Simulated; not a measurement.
# Tuning the hybrid under G0W0: PbSe (Clausthalite)

Aim: G0W0 for PbSe (Clausthalite) as the exact-exchange fraction of the start is raised.

Main program and level: unnamed code; G0W0 on a series of starts, plane waves, PAW.

Most raw output is cut from this account.

In doubt: masses and optical values from hybrid runs of this build are listed as unsure, which bears on the screening that GW takes from such a start.

## Step 1: The structure

Symmetry: Fm-3m, No. 225, cubic system. The conventional cell has a = 6.121 Å, b = 6.121 Å, c = 6.121 Å, α = 90.00°, β = 90.00°, γ = 90.00°. Nearest to Pb lie 6 Se at 3.06 Å. Se has 6 Pb at 3.06 Å nearest. Farther neighbours and most contacts between anions are not listed.

As a file:

```cif
data_structure
_symmetry_space_group_name_H-M 'Fm-3m'
_symmetry_Int_Tables_number 225
_cell_length_a 6.1213
_cell_length_b 6.1213
_cell_length_c 6.1213
_cell_angle_alpha 90.000
_cell_angle_beta 90.000
_cell_angle_gamma 90.000
_cell_volume 229.37
loop_
_atom_site_label
_atom_site_type_symbol
_atom_site_symmetry_multiplicity
_atom_site_Wyckoff_symbol
_atom_site_fract_x
_atom_site_fract_y
_atom_site_fract_z
_atom_site_occupancy
Pb1 Pb 4 a 0.00000 0.00000 0.00000 1
Se1 Se 4 b 0.50000 0.00000 0.00000 1
```

The cell and positions come from the Crystallography Open Database and are kept as given unless a step says otherwise. Spin-orbit coupling is left out unless a step names it.

## Step 2: Start PBE

Now the one-shot GW correction: screening in the RPA, then the self-energy of the levels asked for. This step takes PAW set soft_1 files.

This step: G0W0 on PBE, plane waves, PAW; PAW set soft_1.

Contents of input.yaml:

```yaml
crystal:
  lattice:
    - [0.0, 3.06065, 3.06065]
    - [3.06065, 0.0, 3.06065]
    - [3.06065, 3.06065, 0.0]
  atoms:
    - { symbol: Pb, position: [0.0, 0.0, 0.0] }
    - { symbol: Se, position: [0.5, 0.5, 0.5] }
kpoints:
  mp_grid: { grid: [6, 6, 6] }
hamiltonian:
  xc: pbe
  pseudopotentials: { kind: paw, paw: { folder: soft_1 } }
scf:
  occupations: { method: fixed }
gw:
  n_empty_bands: 239
  ecut_chi: 150.0
  qp_bands: [v2, c2]
  qp_kpoints: band_edges
  screening: { model: contour_deformation }
```

The run is started by

```sh
$ dft run input.yaml --threads 2 --pin off --max-ram 73728MiB --backend cuda --events-out ev --progress --plain --runs-dir out --devices 1 --max-vram 13GiB
```

It took 22 s on 1 × NVIDIA H100 80GB HBM3 (shared by 6 runs) with 2 threads of AMD EPYC 7R13 (Zen 3), shared host; peak memory 1.3 GiB.

Numbers from this step:

```
bands summed                                 : 254
RPA ε∞ on this mesh (eigenvalues)            : 44.45, 44.45, 44.45
plane waves in the screening matrix          : 259
q-points in the mesh                         : 216
G0W0 gap on the mesh                         : 0.6831 eV
k of the valence top                         : 0, 0, -0.5
k of the conduction bottom                   : 0, 0, -0.5
starting gap on the mesh                     : 0.2953 eV
Z at the valence top                         : 0.7276
Z at the conduction bottom                   : 0.7486
least direct G0W0 gap on the computed points : 0.6831 eV
```

The gap on the mesh goes from 0.30 eV to 0.68 eV, a correction of +0.39 eV. The program marks an edge row as in doubt. Between the two edge states, bare exchange in place of the xc potential would open the gap by 3.98 eV, and correlation takes back 3.59 eV.

## Step 3: Start PBE with 20 % exact exchange

The share of exact exchange in the start is moved, to follow start and result together. These starts are built on PBE, whatever the semilocal base run was.

This step: G0W0 on PBE (exact-exchange fraction 0.2), plane waves, PAW; PAW set soft_1.

Changes to input.yaml since step 2:

```diff
@@ -11,3 +11,3 @@
 hamiltonian:
-  xc: pbe
+  xc: { exchange: pbe, correlation: pbe, exx: { coeff: 0.2 } }
   pseudopotentials: { kind: paw, paw: { folder: soft_1 } }
```

Elapsed: 54 s, on 1 × NVIDIA H100 80GB HBM3 (shared by 6 runs) with 2 threads; peak memory 1.6 GiB.

Numbers from this step:

| Quantity | Value |
| --- | --- |
| bands summed | 254 |
| RPA ε∞ on this mesh (eigenvalues) | 13.33, 13.33, 13.33 |
| plane waves in the screening matrix | 259 |
| q-points in the mesh | 216 |
| G0W0 gap on the mesh | 0.8617 eV |
| k of the valence top | 0, 0, -0.5 |
| k of the conduction bottom | 0, 0, -0.5 |
| starting gap on the mesh | 1.042 eV |
| Z at the valence top | 0.7909 |
| Z at the conduction bottom | 0.8094 |
| least direct G0W0 gap on the computed points | 0.8617 eV |

Against the run with 6×6×6 mesh, 239 empty bands, screening to 150 eV, PAW set soft_1 files on PBE, the gap moves by +0.18 eV, while the start moved by +0.75 eV.

## Step 4: Start PBE with 35 % exact exchange

This step: G0W0 on PBE (exact-exchange fraction 0.35), plane waves, PAW; PAW set soft_1.

Changes to input.yaml since step 3:

```diff
@@ -11,3 +11,3 @@
 hamiltonian:
-  xc: { exchange: pbe, correlation: pbe, exx: { coeff: 0.2 } }
+  xc: { exchange: pbe, correlation: pbe, exx: { coeff: 0.35 } }
   pseudopotentials: { kind: paw, paw: { folder: soft_1 } }
```

Elapsed: 71 s, on 1 × NVIDIA H100 80GB HBM3 (shared by 6 runs) with 2 threads; peak memory 1.6 GiB.

Numbers from this step:

```yaml
bands_summed: 254
rpa_eps_infinity_on_this_mesh_eigenvalues: 9.869, 9.869, 9.869
plane_waves_in_the_screening_matrix: 259
g0w0_gap_on_the_mesh: 1.058 eV
k_of_the_valence_top: 0, 0, -0.5
k_of_the_conduction_bottom: 0, 0, -0.5
starting_gap_on_the_mesh: 1.665 eV
least_direct_g0w0_gap_on_the_computed_points: 1.058 eV
```

Against the run with 6×6×6 mesh, 239 empty bands, screening to 150 eV, PAW set soft_1 files on PBE with 20 % exact exchange, the gap moves by +0.20 eV, while the start moved by +0.62 eV.

## Step 5: Start PBE with 40 % exact exchange

This step: G0W0 on PBE (exact-exchange fraction 0.4), plane waves, PAW; PAW set soft_1.

Changes to input.yaml since step 4:

```diff
@@ -11,3 +11,3 @@
 hamiltonian:
-  xc: { exchange: pbe, correlation: pbe, exx: { coeff: 0.35 } }
+  xc: { exchange: pbe, correlation: pbe, exx: { coeff: 0.4 } }
   pseudopotentials: { kind: paw, paw: { folder: soft_1 } }
```

Run time: 95 s. Hardware: 1 × NVIDIA H100 80GB HBM3 (shared by 6 runs) with 2 threads; peak memory 1.6 GiB.

Numbers from this step:

```yaml
bands_summed: 254
rpa_eps_infinity_on_this_mesh_eigenvalues: 9.116, 9.116, 9.116
plane_waves_in_the_screening_matrix: 259
g0w0_gap_on_the_mesh: 1.123 eV
k_of_the_valence_top: 0, 0, -0.5
k_of_the_conduction_bottom: 0, 0, -0.5
starting_gap_on_the_mesh: 1.882 eV
least_direct_g0w0_gap_on_the_computed_points: 1.123 eV
```

Against the run with 6×6×6 mesh, 239 empty bands, screening to 150 eV, PAW set soft_1 files on PBE with 35 % exact exchange, the gap moves by +0.06 eV, while the start moved by +0.22 eV.

## Step 6: Start PBE with 75 % exact exchange

This step: G0W0 on PBE (exact-exchange fraction 0.75), plane waves, PAW; PAW set soft_1.

Changes to input.yaml since step 5:

```diff
@@ -11,3 +11,3 @@
 hamiltonian:
-  xc: { exchange: pbe, correlation: pbe, exx: { coeff: 0.4 } }
+  xc: { exchange: pbe, correlation: pbe, exx: { coeff: 0.75 } }
   pseudopotentials: { kind: paw, paw: { folder: soft_1 } }
```

Run time: 91 s. Hardware: 1 × NVIDIA H100 80GB HBM3 (shared by 6 runs) with 2 threads; peak memory 1.6 GiB.

This step gave:

```yaml
bands_summed: 254
rpa_eps_infinity_on_this_mesh_eigenvalues: 5.967, 5.967, 5.967
plane_waves_in_the_screening_matrix: 259
g0w0_gap_on_the_mesh: 1.574 eV
k_of_the_valence_top: 0, 0, -0.5
k_of_the_conduction_bottom: 0, 0, -0.5
starting_gap_on_the_mesh: 3.508 eV
least_direct_g0w0_gap_on_the_computed_points: 1.574 eV
```

Against the run with 6×6×6 mesh, 239 empty bands, screening to 150 eV, PAW set soft_1 files on PBE with 40 % exact exchange, the gap moves by +0.45 eV, while the start moved by +1.63 eV.

## Step 7: Start PBE with 90 % exact exchange

This step: G0W0 on PBE (exact-exchange fraction 0.9), plane waves, PAW; PAW set soft_1.

Changes to input.yaml since step 6:

```diff
@@ -11,3 +11,3 @@
 hamiltonian:
-  xc: { exchange: pbe, correlation: pbe, exx: { coeff: 0.75 } }
+  xc: { exchange: pbe, correlation: pbe, exx: { coeff: 0.9 } }
   pseudopotentials: { kind: paw, paw: { folder: soft_1 } }
```

Run time: 77 s. Hardware: 1 × NVIDIA H100 80GB HBM3 (shared by 6 runs) with 2 threads; peak memory 1.6 GiB.

Numbers from this step:

```
bands summed                                 : 254
RPA ε∞ on this mesh (eigenvalues)            : 5.205, 5.205, 5.205
plane waves in the screening matrix          : 259
G0W0 gap on the mesh                         : 1.763 eV
k of the valence top                         : 0, 0, -0.5
k of the conduction bottom                   : 0, 0, -0.5
starting gap on the mesh                     : 4.248 eV
least direct G0W0 gap on the computed points : 1.763 eV
```

Against the run with 6×6×6 mesh, 239 empty bands, screening to 150 eV, PAW set soft_1 files on PBE with 75 % exact exchange, the gap moves by +0.19 eV, while the start moved by +0.74 eV.

## Step 8: Start Hartree-Fock

This step: G0W0 on Hartree-Fock, plane waves, PAW; PAW set soft_1.

Changes to input.yaml since step 7:

```diff
@@ -11,3 +11,3 @@
 hamiltonian:
-  xc: { exchange: pbe, correlation: pbe, exx: { coeff: 0.9 } }
+  xc: hf
   pseudopotentials: { kind: paw, paw: { folder: soft_1 } }
```

Run time: 92 s. Hardware: 1 × NVIDIA H100 80GB HBM3 (shared by 6 runs) with 2 threads; peak memory 1.6 GiB.

Numbers from this step:

| Item | Value |
| --- | --- |
| bands summed | 254 |
| RPA ε∞ on this mesh (eigenvalues) | 4.656, 4.656, 4.656 |
| plane waves in the screening matrix | 259 |
| G0W0 gap on the mesh | 1.902 eV |
| k of the valence top | 0, 0, -0.5 |
| k of the conduction bottom | 0, 0, -0.5 |
| starting gap on the mesh | 5.002 eV |
| least direct G0W0 gap on the computed points | 1.902 eV |

Against the run with 6×6×6 mesh, 239 empty bands, screening to 150 eV, PAW set soft_1 files on PBE with 90 % exact exchange, the gap moves by +0.14 eV, while the start moved by +0.75 eV.

## Step 9: The series

All with 6×6×6 mesh, 239 empty bands, screening to 150 eV, PAW set soft_1 files. The hybrids mix exact exchange into PBE; the row at zero is PBE, and that at one is Hartree-Fock, without correlation. Times are wall times on 1 × NVIDIA H100 80GB HBM3 (shared by 6 runs) with 2 threads of AMD EPYC 7R13 (Zen 3), shared host, good to a factor of about two.

```
exact-exchange fraction  starting gap (eV)  G0W0 gap (eV)  shift (eV)  mean RPA ε∞  time
                      0               0.30           0.68       +0.39        44.45  22 s
                    0.2               1.04           0.86       −0.18        13.33  54 s
                   0.35               1.66           1.06       −0.61         9.87  71 s
                    0.4               1.88           1.12       −0.76         9.12  95 s
                   0.75               3.51           1.57       −1.93         5.97  91 s
                    0.9               4.25           1.76       −2.49         5.21  77 s
                      1               5.00           1.90       −3.10         4.66  92 s
```

How the two edges are built up, in eV (the quasiparticle level is the starting level plus Σx plus Σc less Vxc):

```csv
run,edge,start,Σx,Σc,Vxc,Z,QP
PBE,valence top,8.95,-16.81,0.34,-15.93,0.73,8.41
PBE,conduction bottom,9.25,-8.19,-3.26,-11.29,0.75,9.09
Hartree-Fock,valence top,7.93,-17.04,0.36,-16.99,0.87,8.24
Hartree-Fock,conduction bottom,12.93,-7.16,-2.83,-7.19,0.88,10.14
```

For a hybrid start, Vxc holds its share of exact exchange.

## Step 10: Results

```yaml
pbe: start 0.30 eV, G0W0 0.68 eV
pbe_with_20_exact_exchange: start 1.04 eV, G0W0 0.86 eV
pbe_with_35_exact_exchange: start 1.66 eV, G0W0 1.06 eV
pbe_with_40_exact_exchange: start 1.88 eV, G0W0 1.12 eV
pbe_with_75_exact_exchange: start 3.51 eV, G0W0 1.57 eV
pbe_with_90_exact_exchange: start 4.25 eV, G0W0 1.76 eV
hartree_fock: start 5.00 eV, G0W0 1.90 eV
known_limits: not at the basis limit; model gap, bands may invert with spin-orbit coupling; mesh may overstate the screening; no spin-orbit coupling; coarse k mesh
```

What this shows: From 0 to 1 the starting gap changes by +4.71 eV and the G0W0 gap by +1.22 eV, while the mean ε∞ goes from 44.45 to 4.66. Bands and cutoff are finite, so the gap is not at the basis limit. The miss can reach some tenths of an eV and take either sign; the mesh is an error of its own. The 6×6×6 mesh is coarse for this cell (its supercell is 26 Å along the shortest edge). The RPA ε∞ on it, from the PBE start, is 44.45; such meshes misread the long-range screening, most where the gap is narrow. The program warns that the mesh is coarse for exact exchange, which bears on the hybrid start's gap. Where an edge is built on 6p states of lead, bismuth or thallium, scalar-relativistic gaps usually stand too wide, by a few tenths to over one eV. With atoms this heavy and so narrow a gap, spin-orbit coupling can invert the bands. These scalar-relativistic gaps are then model values, not to be set against experiment, and a spin-orbit change taken from DFT can't simply be added. For the PBE start: The RPA ε∞ on this mesh reaches over 25; with a narrow direct gap a coarse mesh can overstate it, and the correction is then too small. The program marks a band-edge row as in doubt, so the gap is less sure than its digits.

[Paths, hosts, dates, memory and timing lines, banners, echoed tables and standing remarks are left out of the program output.]

[Logs are printed without paths, hosts, clocks, repeated set-up lines and the standing remarks that a program may print on its own settings, such as how far it seeks lower states.]

[Runs of the session that timed out or met a known fault of the program may be left out.]

[Cells called generated may have been cut or substituted from an entry of the Crystallography Open Database or the Materials Project.]

[Hosts, paths, dates, database ids (printed as entryN), source tags and the programs' standing remarks are cut or masked in the printed files.]
